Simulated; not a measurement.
# Bands by layer and vacuum level of bilayer T-MgI2, part 3 of 5

How far below the vacuum do the levels of bilayer T-MgI2 lie, and where along the normal do they sit?

DFT, PBE, plane-wave PAW, default files, scalar-relativistic (the session's first sound run).

So far, gap on the k-mesh (eV): step 2 (the crystal that the slab is cut from) 3.49.

**4. Layer-resolved bands, DOS and potential (continued)**

Peaks of A(k,E) at the labelled points: for each region the eleven nearest the zero at most, each over 6 % of that point's highest, and the highest may be left out; weight and spread sum the levels within three half widths or 0.3 eV, so near peaks share levels. Peaks of the spectral function, the first 40 of 96 rows:

```
point  weight on  E (eV)  A (1/eV)  weight near the peak  rms spread of levels (eV)
    K      total   -3.18     5.501                     2                      0.049
    K      total   -2.62      7.89                     4                       0.11
    K      total   -2.42      8.04                     4                       0.11
    K      total   -2.08     4.961                     2                      0.083
    K      total   -1.94     4.644                     2                      0.083
    K      total   -1.02     6.922                     2                          0
    K      total   -0.66     6.907                     2                          0
    K      total    4.16     3.348                     1                          0
    K      total    4.64      3.37                     1                          0
    K      total    6.08     6.513                     2                          0
    K      total    6.82     6.484                     2                          0
    K        top   -3.18     1.689                 0.612                      0.049
    K        top   -2.62     2.165                 1.227                      0.109
    K        top   -2.42     2.712                 1.227                      0.109
    K        top   -2.08     1.464                 0.558                      0.083
    K        top   -1.94      1.28                 0.558                      0.083
    K        top   -1.02     2.264                 0.661                          0
    K        top   -0.66     1.997                 0.572                          0
    K        top    4.16     1.133                 0.337                          0
    K        top    4.64     1.279                 0.382                          0
    K        top    6.08     2.211                 0.677                          0
    K        top    6.82     2.487                 0.771                          0
    K     middle    -3.2     2.073                 0.746                      0.049
    K     middle   -2.62     3.451                 1.497                      0.106
    K     middle   -2.42     2.531                 1.497                      0.106
    K     middle   -2.08     1.987                 0.865                      0.083
    K     middle   -1.94     2.032                 0.865                      0.083
    K     middle   -1.02     2.315                 0.655                          0
    K     middle   -0.66     2.814                 0.827                          0
    K     middle    4.16     1.047                 0.316                          0
    K     middle    4.64     0.786                 0.228                          0
    K     middle    6.08     2.033                 0.627                          0
    K     middle    6.82     1.429                 0.433                          0
    Γ      total   -3.34      3.36                     1                          0
    Γ      total    -2.9     3.373                     1                          0
    Γ      total   -1.08     3.581                     1                          0
    Γ      total    -0.3     16.09                     7                      0.121
    Γ      total   -0.02     13.77                     6                       0.12
    Γ      total    3.96     3.424                     1                          0
    Γ      total    4.44     3.635                     1                          0
```

The DOS has structure finer than the step of the table below, so its rows give means over 0.5 eV, whole bins alone (the curve runs from -13.8 to 6.92 eV). Peaks (eV: height): total -11.18: 17.2, -0.58: 14.9, 6.22: 9.54, 6.72: 9.87; I 5p -2.88: 6.35, -1.88: 7.07, -1.48: 7.09, -0.58: 14.7; I 5s -11.18: 16.9; Mg 3s -3.28: 1.72, 3.62: 0.812, 4.22: 3.04, 4.72: 2.31; Mg 3p* 4.22: 1.38, 6.22: 8.96, 6.72: 9.58.

* holds the states left over by the projection beside any projected weight of its own. DOS against E, zero at the valence-band maximum; means over each step; values in states/eV/cell:

```
E (eV)    total     I 5p     I 5s   Mg 3s  Mg 3p*
 -12.5  0.00146        0  0.00117  2.8e-4       0
 -12.0     1.28   0.0111     1.06   0.204  4.8e-4
 -11.5     7.44   0.0672     7.03   0.330  0.0108
 -11.0     7.28   0.0319     7.19  0.0533  0.0119
 -10.5   7.8e-4        0   7.7e-4  4.8e-6       0
 -10.0        0        0        0       0       0
  -9.5        0        0        0       0       0
  -9.0        0        0        0       0       0
  -8.5        0        0        0       0       0
  -8.0        0        0        0       0       0
  -7.5        0        0        0       0       0
  -7.0        0        0        0       0       0
  -6.5        0        0        0       0       0
  -6.0        0        0        0       0       0
  -5.5        0        0        0       0       0
  -5.0        0        0        0       0       0
  -4.5        0        0        0       0       0
  -4.0   0.0542   0.0405   4.7e-4  0.0128  3.2e-4
  -3.5     3.44     2.54   0.0712   0.801  0.0228
  -3.0     6.57     5.32    0.229   0.934  0.0860
  -2.5     3.84     3.67   0.0341  0.0402   0.101
  -2.0     4.87     4.66   0.0120  0.0574   0.146
  -1.5     6.43     6.18   0.0213  0.0463   0.177
  -1.0     9.29     9.04   0.0211  0.0428   0.179
  -0.5     11.0     10.8  0.00967  0.0150   0.148
   0.0     2.52     2.48   7.2e-4  3.8e-4  0.0293
   0.5  0.00256  0.00251        0       0  4.3e-5
   1.0        0        0        0       0       0
   1.5        0        0        0       0       0
   2.0        0        0        0       0       0
   2.5        0        0        0       0       0
   3.0   1.8e-4   3.9e-5        0  1.1e-4  3.0e-5
   3.5    0.581    0.123  0.00743   0.340   0.110
   4.0     2.65    0.599   0.0516    1.33   0.670
   4.5     3.19    0.792   0.0916    1.68   0.618
   5.0     2.31    0.399   0.0763   0.784    1.05
   5.5     3.46   0.0783   0.0150   0.137    3.23
   6.0     7.47    0.194   0.0186   0.211    7.04
   6.5     7.01    0.153  0.00897   0.115    6.73
```

This run's widths, added to any smearing of the DOS itself: Gaussian 0.6 eV, Lorentzian 0.05 eV plus 0.05 an eV of depth. The intensity by binding energy, zero at the valence-band maximum; values in % of the maximum within 13 eV:

```
binding energy (eV)  21.2 eV  60 eV  1486.7 eV  5950 eV  9251.7 eV
               -1.0    0.884  0.948      0.952    0.979      0.897
               -0.5     3.52   3.58       3.59     3.62       3.26
                0.0     31.6   31.3       31.6     31.7       28.3
                0.5     90.6   89.7       90.7     90.7       81.1
                1.0     86.1   87.5       86.0     85.9       76.9
                1.5     59.7   60.8       59.8     59.8       53.6
                2.0     44.0   44.8       44.3     44.4       39.8
                2.5     37.8   39.6       39.0     39.1       35.3
                3.0     42.9   49.1       46.1     46.2       41.9
                3.5     23.5   28.3       25.7     25.5       23.1
                4.0     5.00   6.09       5.56     5.58       5.08
                4.5     1.31   1.67       1.59     1.68       1.58
                5.0    0.689  0.963      0.960     1.06       1.03
                5.5    0.448  0.720      0.746    0.870      0.873
                6.0    0.320  0.620      0.666    0.814      0.841
                6.5    0.242  0.592      0.657    0.839      0.886
                7.0    0.190  0.615      0.703    0.930       1.00
                7.5    0.154  0.690      0.808     1.10       1.20
                8.0    0.127  0.834      0.995     1.38       1.53
                8.5    0.107   1.09       1.32     1.86       2.07
                9.0   0.0916   1.56       1.91     2.73       3.04
                9.5   0.0793   2.54       3.12     4.50       5.04
               10.0   0.0693   5.11       6.32     9.15       10.3
               10.5        -   14.9       18.5     26.8       30.1
               11.0        -   41.3       51.3     74.5       83.8
               11.5        -   44.1       54.8     79.4       89.2
               12.0        -   20.1       24.7     35.6       40.0
               12.5        -   7.03       8.60     12.4       13.9
               13.0        -   3.06       3.75     5.42       6.07
               13.5        -   1.73       2.12     3.06       3.43
```

Maxima picked by a test of local sharpness, so broad peaks and shoulders can be missing; peaks within 0.45 eV of a curve's cut are left out. Valence peaks, by row:

```
photon energy (eV)  binding energy (eV)  height (% of the maximum within 13 eV)  main shell  its share (%)
              21.2                2.852                                   43.97        I 5p           99.2
              21.2               0.7023                                     100        I 5p          99.95
                60                11.25                                   49.27        I 5s          96.92
                60                2.952                                   49.49        I 5p          85.29
                60               0.7023                                     100        I 5p          98.68
              1487                11.25                                   61.27        I 5s          98.86
              1487                2.902                                   46.85        I 5p          92.93
              1487               0.7023                                     100        I 5p           99.6
              5950                11.25                                   88.97        I 5s          99.38
              5950                2.902                                   47.05        I 5p          92.51
              5950               0.7023                                     100        I 5p          99.53
              9252                11.25                                     100        I 5s          99.53
              9252                2.902                                   42.61        I 5p          91.28
              9252               0.7023                                   89.44        I 5p          99.43
```

From the valence-band maximum. Planar mean, electrostatic potential against z:

```
z (Å)  planar mean, electrostatic potential (eV)
  0.0                                       6.34
  0.5                                       6.34
  1.0                                       6.34
  1.5                                       6.34
  2.0                                       6.34
  2.5                                       6.34
  3.0                                       6.34
  3.5                                       6.34
  4.0                                       6.34
  4.5                                       6.33
  5.0                                       6.31
  5.5                                       6.22
  6.0                                       5.80
  6.5                                       3.92
  7.0                                      0.103
  7.5                                    -0.0687
  8.0                                      -1.36
  8.5                                     -0.824
  9.0                                      -3.62
  9.5                                      -3.43
 10.0                                     -0.854
 10.5                                      -1.32
 11.0                                    -0.0879
 11.5                                      0.158
 12.0                                       4.01
 12.5                                       5.63
 13.0                                       5.35
 13.5                                       2.54
 14.0                                     -0.246
 14.5                                     -0.292
 15.0                                      -1.54
 15.5                                      -1.02
 16.0                                      -4.50
 16.5                                      -2.05
 17.0                                      -1.26
 17.5                                     -0.786
 18.0                                     -0.162
 18.5                                       1.17
 19.0                                       4.96
 19.5                                       6.02
 20.0                                       6.27
 20.5                                       6.32
 21.0                                       6.33
 21.5                                       6.34
 22.0                                       6.34
 22.5                                       6.34
 23.0                                       6.34
 23.5                                       6.34
 24.0                                       6.34
 24.5                                       6.34
 25.0                                       6.34
```

Shapes are the site's partial DOS without matrix elements, which overweights lines from ligand s bands. Intensity, Mg L2,3 against emission energy less the core level's binding energy, zero at the valence-band maximum; read off at these points:

```
emission energy less the core level's binding energy (eV)  intensity, Mg L2,3 (% of the unpolarised maximum)
                                                   -13.50                                              0.770
                                                   -13.00                                               1.46
                                                   -12.50                                               3.86
                                                   -12.00                                               13.8
                                                   -11.68                                               19.7
                                                   -11.50                                               18.6
                                                   -11.00                                               7.76
                                                   -10.50                                               2.34
                                                   -10.00                                               1.06
                                                    -9.50                                              0.634
                                                    -9.00                                              0.440
                                                    -8.50                                              0.341
                                                    -8.00                                              0.290
                                                    -7.50                                              0.270
                                                    -7.00                                              0.273
                                                    -6.50                                              0.302
                                                    -6.00                                              0.368
                                                    -5.50                                              0.501
                                                    -5.00                                              0.787
                                                    -4.50                                               1.56
                                                    -4.00                                               6.18
                                                    -3.50                                               63.4
                                                    -3.28                                               98.4
                                                    -3.00                                               76.9
                                                    -2.50                                               9.34
                                                    -2.00                                               6.56
                                                    -1.50                                               5.16
                                                    -1.00                                               4.60
                                                    -0.50                                               1.70
                                                     0.00                                              0.306
                                                     0.50                                              0.197
                                                     1.00                                              0.151
```

Window up to 6.9 eV. Shell moments, by row:

```
element  shell  occupied states an atom  centre of occupied part (eV)  rms width of occupied part (eV)  centre up to the window's top (eV)  rms width up to the window's top (eV)
      I     5s                     1.96                        -11.09                            1.373                              -10.82                                  2.466
      I     5p                    5.609                        -1.525                            1.109                              -1.205                                  1.761
     Mg     3s                   0.6346                        -5.045                            3.646                               1.143                                  5.094
     Mg    3p*                    0.228                        -1.822                            1.744                               5.765                                   1.69
```

Shapes are the site's partial DOS without matrix elements, which overweights lines from ligand s bands. Emission peaks, by row:

```
   line  energy (eV)  height (%)
Mg L2,3       -11.65        19.8
Mg L2,3       -3.252         100
Mg L2,3       -1.852       7.276
Mg L2,3      -0.9023       5.181
```

Broadened DOS, unweighted empty DOS against E, zero at the valence-band maximum; read off at these points:

E (eV), broadened DOS, unweighted empty DOS (states/eV/cell) and a bar:
```
    -0.93       0.00 
    -0.73       0.00 
    -0.43       0.00 
    -0.23       0.00 
    -0.03       0.00 
     0.07       0.00 
     0.27       0.00 
     0.57       0.00 
     0.77       0.00 
     1.07       0.00 
     1.27       0.00 
     1.57       0.00 
     1.77       0.00 
     2.07       0.00 
     2.27       0.00 
     2.57       0.00 
     2.77       0.00 
     3.07       0.06 
     3.27       0.23 #
     3.57       0.80 ###
     3.77       1.46 ######
     4.07       2.88 ############
     4.27       3.39 ##############
     4.57       3.16 #############
     4.77       2.89 ############
     5.07       2.35 #########
     5.27       2.56 ##########
     5.57       4.07 ################
     5.77       5.50 ######################
     6.07       7.28 #############################
     6.27       7.51 ##############################
```

The spectra weight each projected shell by its atomic cross section (Dirac–Hartree–Slater) and angular factor, for unpolarised light with the analyser at 54.7° from the beam. Broadening, on top of any smearing of the DOS itself: a Gaussian of 0.6 eV and a Lorentzian of 0.05 eV plus 0.05 times the binding energy (full widths), Fermi edge at 300 K. Each atom is damped by exp[−depth/(λ cos θ)], θ = 30° from the normal, λ from the universal curve. Curves are cut 10 eV under the photon energy, above any shell that the free atom's threshold puts out of reach, or at the lower edge of the window: 10.2 eV at 21.2 eV, 13.8 eV at 60 eV, 13.8 eV at 1486.7 eV, 13.8 eV at 5950 eV and 13.8 eV at 9251.7 eV. A star in tables and legends marks shells that hold the states left over by the projection (1.4 % of the filled ones), a stand-in for orbitals that the files don't project on. Dipole terms alone, which is rough above 3 keV; no background, satellites or final-state effects.

How the area divides among the shells (%):

```
shell  21.2 eV  60 eV  1486.7 eV  5950 eV  9251.7 eV
 I 5s      0.0   24.9       30.3     39.0       44.6
 I 5p     99.7   71.0       68.7     60.5       55.0
Mg 3s      0.3    3.4        0.9      0.4        0.3
```

Run time: 9.7 s on 4 threads of Intel Xeon Platinum 8488C (Sapphire Rapids), shared host (SCF, states at listed k-points, fields at the nuclei and DOS, PBE, MgI2, 6 atoms, k-mesh 6×6×1, cutoff 420 eV).

(Part 3 of 5 ends here.)

[Logs are printed without paths, hosts, clocks, repeated set-up lines and the standing remarks that a program may print on its own settings, such as how far it seeks lower states.]

[Hosts, paths, dates, database ids (printed as entryN), source tags and the programs' standing remarks are cut or masked in the printed files.]

[Maps of the electrostatic potential energy from the program leave out the sawtooth potential of an applied field or a dipole correction, so their vacuum need not be flat; work functions include it.]
